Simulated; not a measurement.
# YOF (R-3m): V_F, q = −1

Aim: the structure, spin and electronic states of V_F in YOF (R-3m) with charge −1. The model is a cell of 108 host atoms with 1 F taken out.

Method: plane-wave PAW DFT, PBEsol, PBE0 form with 0.288 exact exchange and HSE06 form with 0.3 exact exchange; relaxation and single points of a defect supercell at fixed charge in a uniform background.

### 1. The structure

The cell holds 107 atoms: 36 Y, 36 O and 35 F. Its edges and angles: a = 11.374 Å, b = 11.374 Å, c = 13.358 Å, α = 73.5°, β = 73.5°, γ = 60.0°. It derives from YOF (space group R-3m). Nearest the centre at fractional (0.623, 0.290, 0.695): Y90 at 2.43 Å, Y78 at 2.43 Å, Y54 at 2.43 Å, Y44 at 2.44 Å, F95 at 2.59 Å, F83 at 2.59 Å, F59 at 2.59 Å, O81 at 2.72 Å. The cell carries charge −1.

Screening for the image-charge correction: ε∞ = (3.56, 3.56, 3.30), ε0 = (13.89, 13.89, 13.36), computed on the host (DFPT, PBEsol).

The cell's shortest repeat is 11.4 Å.

### 2. Geometry, PBEsol

Each atom starts 0.08 Å or so off its site in a random direction: a symmetric start keeps its symmetry, and would miss off-centre moves and Jahn–Teller distortions. Forces are taken at the zone centre alone. The cell holds 1 electron more than the neutral one, with a uniform background that keeps it neutral on the whole.

Contents of qm1.relax/input.yaml:

```yaml
crystal:
  lattice:
    - [-1.89562116, 3.28331216, 0.0]
    - [-3.79124232, 0.0, 0.0]
    - [-1.89562116, 1.09443739, 6.3103956]
  atoms:
    - { symbol: "Y", position: [0.258899, 0.258899, 0.223303] }
    - { symbol: "Y", position: [0.741101, 0.741101, 0.776697] }
    - { symbol: O, position: [0.378381, 0.378381, 0.864857] }
    - { symbol: O, position: [0.621619, 0.621619, 0.135143] }
    - { symbol: F, position: [0.869838, 0.869838, 0.390486] }
    - { symbol: F, position: [0.130162, 0.130162, 0.609514] }
  supercell: [3, 3, 2]
  defects: [{ vacancy: 46 }]
total_charge: -1
basis:
  ecutwfc: 420
  xc_grid: 2
hamiltonian:
  xc: pbesol
kpoints:
  mp_grid: { grid: [1, 1, 1] }
scf:
  occupations: { method: fixed }
  max_iter: 80
output:
  forces: true
  charged_corrections:
    epsilon: [3.56, 3.56, 3.3]
    static_epsilon: [13.89, 13.89, 13.36]
    defect_position: [0.623159, 0.289826, 0.695783]
relax:
  f_tol: 0.02
  max_steps: 60
  random_displacement: { amplitude: 0.08, seed: 1379 }
checkpoint:
  write: "../qm1.relax.run"
  compress: false
  write_wavefunctions: true
  write_every: 100000
```

The run is started by

```sh
$ dft run input.yaml --threads 32 --pin off --max-ram 131891MiB --backend cuda --events-out ev --progress --plain --runs-dir out
```

Numbers of over 12 decimals in the logs are rounded to 6 here.

What it wrote:

```text
[... repeated set-up lines and file paths are left out, and long positions are rounded to six places ...]
Engine: dft, aarch64-unknown-linux-gnu
Pseudopotentials: kind: paw
Pseudopotential: Y, paw, valence charge 11, recommended cutoff 420 eV (normal), Y.paw
Pseudopotential: O, paw, valence charge 6, recommended cutoff 420 eV (normal), O.paw
Pseudopotential: F, paw, valence charge 7, recommended cutoff 420 eV (normal), F.paw
Functional definition: PBEsol
  exchange = pbesol_x
  correlation = pbesol_c
device memory: the entry about to start is reckoned to put 4.3 GiB on a device that reports 182.5 GiB free
GPU FFT provider: cuFFT
GPU libraries: cuBLAS 13.8.1, cuFFT 12.4.0, cuSOLVER 12.3.2
GPU matrix products: emulated (plane waves: as basis.precision tells), large ones in fixed point in workspaces of 1.00 GiB
Crystal: 107 atoms, lattice volume = 1413.913 Å³
Basis set: ecut = 420 eV, 27563 PW (Γ), exchange–correlation on 160×160×180 points (8 copies of the dense FFT grid, shifted against one another)
Bands: 536, of which v1, the nominal top of the filled ones, is band 429 counted from 1 (428 counted from 0)
Symmetry: 1 space group operations
k-points: 1
Non-local potential: Y, projectors of the file, l = 0: 3, l = 1: 2, l = 2: 2, l = 3: 1
Non-local potential: O, projectors of the file, l = 0: 2, l = 1: 2, l = 2: 1
Non-local potential: F, projectors of the file, l = 0: 2, l = 1: 2, l = 2: 1
PAW form: soft (Blöchl's): semilocal exchange-correlation on the pseudo side does not see the compensation charge
PAW frozen core: Y, regenerated for the run's functional, and the local potential with it (the file was generated under x = pbe(κ = 0.804, μ = 0.219515), c = pbe(β = 0.066725))
PAW frozen core: O, regenerated for the run's functional, and the local potential with it (the file was generated under x = pbe(κ = 0.804, μ = 0.219515), c = pbe(β = 0.066725))
PAW frozen core: F, regenerated for the run's functional, and the local potential with it (the file was generated under x = pbe(κ = 0.804, μ = 0.219515), c = pbe(β = 0.066725))
PAW one-centre angular grid: Y, 590 points (default); XC on 64 Gauss nodes
PAW one-centre angular grid: O, 110 points (default); XC on 64 Gauss nodes
PAW one-centre angular grid: F, 110 points (default); XC on 64 Gauss nodes
Initial density: superposition of atomic densities (neutral atoms scaled as one to the charged cell's electrons: chi_scale 0, normalization atom), corrected by the library's trained network
Initial wavefunctions: pseudopotential atomic-orbital guess
GPU buffer pool allocated for 576000 grid points (all kernels)
GPU transforms: local potential and band sums: pruned to the plane-wave sphere, on 75×75×90
Functional: x = pbesol(κ = 0.804, μ = 0.123457), c = pbesol(β = 0.046)
SCF iter   1: F=—  HF=-185044.663108 eV  |Δ(HF+E_count)|=         —  Δρ=2.18e-2  dr2=1.04e1  Hψ=1454
preconditioner: auto → Resta (q_TF=auto, 2.510 Å⁻¹)  ε∞=3.7  [insulator: Δε(μ)=1.544 eV  Ē_g=16.726 eV  n_scr=372 (ndim 8)  ℏωp=27.7 eV  f_vac=0.055  ε∞_Penn≈3.7]
SCF iter   2: F=—  HF=-185042.349616 eV  |Δ(HF+E_count)|=    2.31e0  Δρ=6.98e-3  dr2=1.73e0  Hψ=789
SCF iter   3: F=—  HF=-185041.987839 eV  |Δ(HF+E_count)|=   3.62e-1  Δρ=3.18e-3  dr2=3.54e-1  Hψ=656
SCF iter   4: F=—  HF=-185041.913848 eV  |Δ(HF+E_count)|=   7.40e-2  Δρ=1.37e-3  dr2=9.58e-2  Hψ=691
SCF iter   5: F=—  HF=-185041.911534 eV  |Δ(HF+E_count)|=   2.31e-3  Δρ=1.43e-3  dr2=6.02e-2  Hψ=790
SCF iter   6: F=—  HF=-185041.907277 eV  |Δ(HF+E_count)|=   4.26e-3  Δρ=7.30e-4  dr2=2.17e-2  Hψ=438
SCF iter   7: F=—  HF=-185041.905554 eV  |Δ(HF+E_count)|=   1.72e-3  Δρ=3.07e-4  dr2=2.38e-3  Hψ=591
SCF iter   8: F=—  HF=-185041.903113 eV  |Δ(HF+E_count)|=   2.44e-3  Δρ=6.20e-5  dr2=6.25e-5  Hψ=755
SCF iter   9: F=—  HF=-185041.903127 eV  |Δ(HF+E_count)|=   1.41e-5  Δρ=2.50e-5  dr2=3.13e-5  Hψ=805
SCF iter  10: F=-185041.903124 eV  HF=-185041.903126 eV  |Δ(HF+E_count)|=   1.07e-6  Δρ=9.84e-6  dr2=3.49e-6  Hψ=1767
SCF 1 converged in 10 iterations: F = -185041.903124 eV  dr2 = 3.49e-6
  greatest PAW one-centre occupation: 0.993 electrons in one spin orbital (limit 2), on the Y atom at site 6 (counted from 0), in its partial waves of l = 0
relax step   1: F+E_penalty+E_count = -185041.90312428 eV  Δ(F+E_penalty+E_count) = +0.000e0 eV  max|allowed force component| = 1.804e0 eV/Å  Δτ_max = 0.0000 Å  (10 SCF iters, dr2 threshold 1.00e-5 eV, accepted)
[... the SCF cycles and remarks between the steps are left out from here to the last step ...]
relax step   2: F+E_penalty+E_count = -185043.23484712 eV  Δ(F+E_penalty+E_count) = -1.332e0 eV  max|allowed force component| = 1.554e0 eV/Å  Δτ_max = 0.1957 Å  (8 SCF iters, dr2 threshold 1.00e-4 eV, accepted)
relax step   3: F+E_penalty+E_count = -185045.41170770 eV  Δ(F+E_penalty+E_count) = -2.177e0 eV  max|allowed force component| = 1.594e-1 eV/Å  Δτ_max = 0.1251 Å  (6 SCF iters, dr2 threshold 1.00e-4 eV, accepted)
relax step   4: F+E_penalty+E_count = -185045.43748534 eV  Δ(F+E_penalty+E_count) = -2.578e-2 eV  max|allowed force component| = 1.189e-1 eV/Å  Δτ_max = 0.0385 Å  (7 SCF iters, dr2 threshold 1.59e-6 eV, accepted)
relax step   5: F+E_penalty+E_count = -185045.44416673 eV  Δ(F+E_penalty+E_count) = -6.681e-3 eV  max|allowed force component| = 5.020e-2 eV/Å  Δτ_max = 0.0163 Å  (6 SCF iters, dr2 threshold 8.84e-7 eV, accepted)
relax step   6: F+E_penalty+E_count = -185045.44478084 eV  Δ(F+E_penalty+E_count) = -6.141e-4 eV  max|allowed force component| = 8.048e-3 eV/Å  Δτ_max = 0.0081 Å  (5 SCF iters, dr2 threshold 4.49e-7 eV, accepted)
iter 1 solved again at ethr=4.69e-11 eV; its pass at ethr=3.10e-3 eV (dr2=4.02e-7 eV) is discarded
SCF iter   1: F=—  HF=-185045.446733 eV  |Δ(HF+E_count)|=         —  Δρ=6.60e-6  dr2=3.99e-7  Hψ=1641
SCF iter   2: F=—  HF=-185045.444781 eV  |Δ(HF+E_count)|=   1.95e-3  Δρ=4.04e-6  dr2=1.90e-7  Hψ=1070
SCF iter   3: F=-185045.444781 eV  HF=-185045.444781 eV  |Δ(HF+E_count)|=   4.16e-8  Δρ=2.19e-6  dr2=6.01e-8  Hψ=1220
SCF 7 converged in 3 iterations: F = -185045.444781 eV  dr2 = 6.01e-8
relax step   7: F+E_penalty+E_count = -185045.44478093 eV  Δ(F+E_penalty+E_count) = -8.647e-8 eV  max|allowed force component| = 7.921e-3 eV/Å  Δτ_max = 0.0000 Å  (3 SCF iters, accepted)
NSCF: frozen V_eff on 1 k-points
the band table was solved once a step of the walk had ended and its energy, with any forces and stress, was formed, with the checks that follow a solve (2634 applications of the Hamiltonian). They found nothing against the state; [...]
SCF converged after 3 iterations
Free energy (F): -185045.444781 eV
Harris-Foulkes:  -185045.444781 eV  (|F-HF|=1.64e-8)
Internal energy: -185045.444781 eV  (E = F + TS)
E sigma→0 (E₀):  -185045.444781 eV
Fermi energy:    12.058338 eV
--- Per-component energies (eV) ---
  E_band       = -3815.137163
  E_kinetic    = 24592.962710
  E_local      = -49134.115701  (includes V_loc(G=0)·N_el)
  E_nonlocal   = 6157.791102
  E_hartree    = 17149.317058
  E_xc         = -11651.093109
  E_vxc        = -14175.042421  (∫ρ·V_xc dr)
  E_paw        = -112107.113029  (= ΣΔE_a)
  E_vpaw       = -5555.523912  (= ΣTr[D̂ρ^β])
  E_aug_tail   = 0.160077  (compensation charges beyond the density's cutoff)
  E_ewald      = -60061.465567
  E_core_change = 8.111677  (= ΣΔE_core)
  E_smearing   = -0.000000  (= −TS)
  E_closure    = -0.000000  (closes the sum)
  E_deformation_potential = -18.261910  (in the stress; not in F)
  Σ components = -185045.444781   (vs F -185045.444781, Δ=0.00e0)
--- Forces (eV/Å), atoms counted from 1 ---
  atom   1  Y     -0.00009236    -0.00092879     0.00449604
  atom   2  Y      0.00000984     0.00072300     0.00176956
  [... 4 atoms left out ...]
  [... 101 more lines of this table ...]
  max |Σ_I F_I| component: 1.45e-4 eV/Å
--- Charged-cell corrections in eV (Makov–Payne, q = -1.000 e, ε = [13.890, 13.890, 13.360]) ---
  F (periodic)     = -185045.444781  (uncorrected; the corrections below are reported, never added to it)
  E_corr1          = +0.132248  (monopole, q²α_M/2ε̄L, of the cell on which ε is isotropic)
  F Makov-Payne    = -185045.312533  (F + E_corr1; no measured alignment; for a localised charge, not one spread in a band: unchecked)
  no potential alignment in this run, which stands beside a crystal: run the host's input off dft write-host-input, and read the two finished runs by dft place-levels (neither reads a slab, a wire or a sheet, whose cell leaves a vacuum)
--- Band table (eV) ---
  k-point 0: bands = ["-31.5368", "-31.5064", "-31.5052", "-31.5020", "-31.4954", "-31.4944", "-31.4859", "-31.4762", "-31.4761", [... rest cut ...]
--- Relaxed structure (7 steps of the walk, 7 accepted, 0 SCFs on fresh bases) ---
  F+E_penalty+E_count = -185045.44478093 eV   max|allowed force component| = 7.921e-3 eV/Å
  atoms:
    - { symbol: Y, position: [0.086398, 0.086169, 0.111800] }
    - { symbol: Y, position: [0.247633, 0.246356, 0.388428] }
    [... 4 atoms left out ...]
  [... 101 more lines of this table ...]
```

It took 6.3 s on 1 × NVIDIA GB200 with 32 threads of Arm Neoverse V2, shared host; peak memory 1.6 GiB; 22 s of CPU time.

Step by step:

```tsv
step	energy less that of the first step (eV)	largest force component (eV/Å)
1	0.0000	1.8037
2	-1.3317	1.5544
3	-3.5086	0.1594
4	-3.5344	0.1189
5	-3.5410	0.0502
6	-3.5417	0.0080
7	-3.5417	0.0079
```

The atoms that moved most (Å, from the sites as typed, ahead of the random displacement, the mean shift of all atoms taken out):

```tsv
atom	dx	dy	dz	length
Y90	0.068	-0.039	0.023	0.082
Y54	0.001	0.078	0.022	0.081
Y78	-0.067	-0.039	0.022	0.081
Y44	0.000	0.000	-0.069	0.069
F94	-0.001	0.000	0.046	0.046
O46	0.038	-0.022	-0.015	0.046
O81	0.001	0.044	-0.014	0.046
O57	-0.038	-0.022	-0.014	0.046
```

The largest force component ends at 0.0079 eV/Å, within the tolerance of 0.02 eV/Å. The energy fell by 3.54 eV, counted from the randomly displaced start.

Neighbours of the ideal centre at the end:

```tsv
atom	distance (Å)
Y54	2.346
Y90	2.349
Y78	2.351
Y44	2.371
F59	2.624
F95	2.626
F83	2.628
O57	2.758
O46	2.759
O81	2.762
```

### 3. Single point on the relaxed structure

The relaxed structure is kept and the sampling changed to a 2×2×2 shifted mesh. This run also reports how far each state near the gap is spread.

The sampling is now a 2×2×2 shifted mesh.

Contents of qm1.semi/input.yaml:

```yaml
crystal:
  checkpoint: "../qm1.relax.run"
  host: checkpoint
total_charge: -1
basis:
  ecutwfc: 420
  xc_grid: 2
hamiltonian:
  xc: pbesol
kpoints:
  mp_grid: { grid: [2, 2, 2], shift: [0.5, 0.5, 0.5] }
scf:
  occupations: { method: fixed }
  max_iter: 80
output:
  forces: true
  charged_corrections:
    epsilon: [3.56, 3.56, 3.3]
    static_epsilon: [13.89, 13.89, 13.36]
    defect_position: [0.623159, 0.289826, 0.695783]
  eigenvalues: true
  eigenstates: { localisation: true }
checkpoint:
  read: "../qm1.relax.run"
  write: "../qm1.semi.run"
  compress: false
  write_wavefunctions: false
  write_every: 100000
```

What it wrote:

```text
[...]
crystal.checkpoint: the structure is that of <dir>, a `relax` run, at its step 7: its result, under pbesol at a charge of -1 e; 107 atoms read, 0 with a starting moment; crystal.structure_sha256 for this input is
[...]
GPU FFT provider: cuFFT
GPU libraries: cuBLAS 13.8.1, cuFFT 12.4.0, cuSOLVER 12.3.2
[...]
Crystal: 107 atoms, lattice volume = 1413.913 Å³
Basis set: ecut = 420 eV, 27563 PW (Γ), exchange–correlation on 160×160×180 points (8 copies of the dense FFT grid, shifted against one another)
Bands: 536, of which v1, the nominal top of the filled ones, is band 429 counted from 1 (428 counted from 0)
Symmetry: 1 space group operations
[...]
k-points: 4 of 8 (time reversal used)
[...]
GPU buffer pool allocated for 576000 grid points (all kernels)
[...]
SCF iter   8: F=-185045.289722 eV  HF=-185045.289722 eV  |Δ(HF+E_count)|=   1.43e-7  Δρ=2.31e-6  dr2=5.86e-8  Hψ=10461
SCF 1 converged in 8 iterations: F = -185045.289722 eV  dr2 = 5.86e-8
[...]
SCF converged after 8 iterations
Free energy (F): -185045.289722 eV
[...]
Internal energy: -185045.289722 eV  (E = F + TS)
E sigma→0 (E₀):  -185045.289722 eV
Fermi energy:    12.293478 eV
[...]
--- Forces (eV/Å), atoms counted from 1 ---
  atom   1  Y     -0.00368419    -0.00387282     0.00314605
  atom   2  Y      0.00151992     0.00109695    -0.02333247
  [... 4 atoms left out ...]
  [... 101 more lines of this table ...]
  max |Σ_I F_I| component: 7.28e-5 eV/Å
[...]
F Makov-Payne    = n/a  (the rows are of the electrons' constant alone; dft place-levels tells what screens the charge)
[...]
--- Band table (eV) ---
[...]
```

It took 4.2 s on 1 × NVIDIA GB200 with 32 threads; peak memory 2.3 GiB.

Under PBEsol at a 2×2×2 shifted mesh the largest force component on this structure is 0.21 eV/Å, so it isn't at rest in these settings.

From eigenstates.tsv, first k-point; energies on the run's zero. The participation number counts the atoms that a state is spread over, of 107; bands count from 0.

```tsv
spin	band	energy (eV)	occupation	participation	largest share on	share
both	423	7.842	2.00	41.7	O40	0.05
both	424	7.956	2.00	22.6	O40	0.06
both	425	7.956	2.00	22.4	O40	0.06
both	426	8.005	2.00	22.4	O22	0.06
both	427	8.023	2.00	21.5	O46	0.07
both	428	12.236	2.00	10.9	Y54	0.15
both	429	13.022	0.00	43.1	Y54	0.05
both	430	13.059	0.00	44.4	Y84	0.03
both	431	13.059	0.00	45.3	Y13	0.03
both	432	13.143	0.00	43.2	Y85	0.04
both	433	13.504	0.00	43.5	Y54	0.05
```

Under PBEsol at the first k-point of a 2×2×2 shifted mesh, the highest filled state is spread over 11 of 107 atoms, and the lowest empty one, 0.79 eV above it, is spread over 43 of 107 atoms.

(Part 1 of 2 ends here.)

[Logs are printed without paths, hosts, clocks, repeated set-up lines and the standing remarks that a program may print on its own settings, such as how far it seeks lower states.]

[Hosts, paths, dates, database ids (printed as entryN), source tags and the programs' standing remarks are cut or masked in the printed files.]

[A defect's name tells the site on which it was built; relaxed atoms can leave that site.]

[For some hosts the program warned that the k-mesh of the response run may be too coarse for force constants and the static dielectric constant; such warnings are not shown here.]
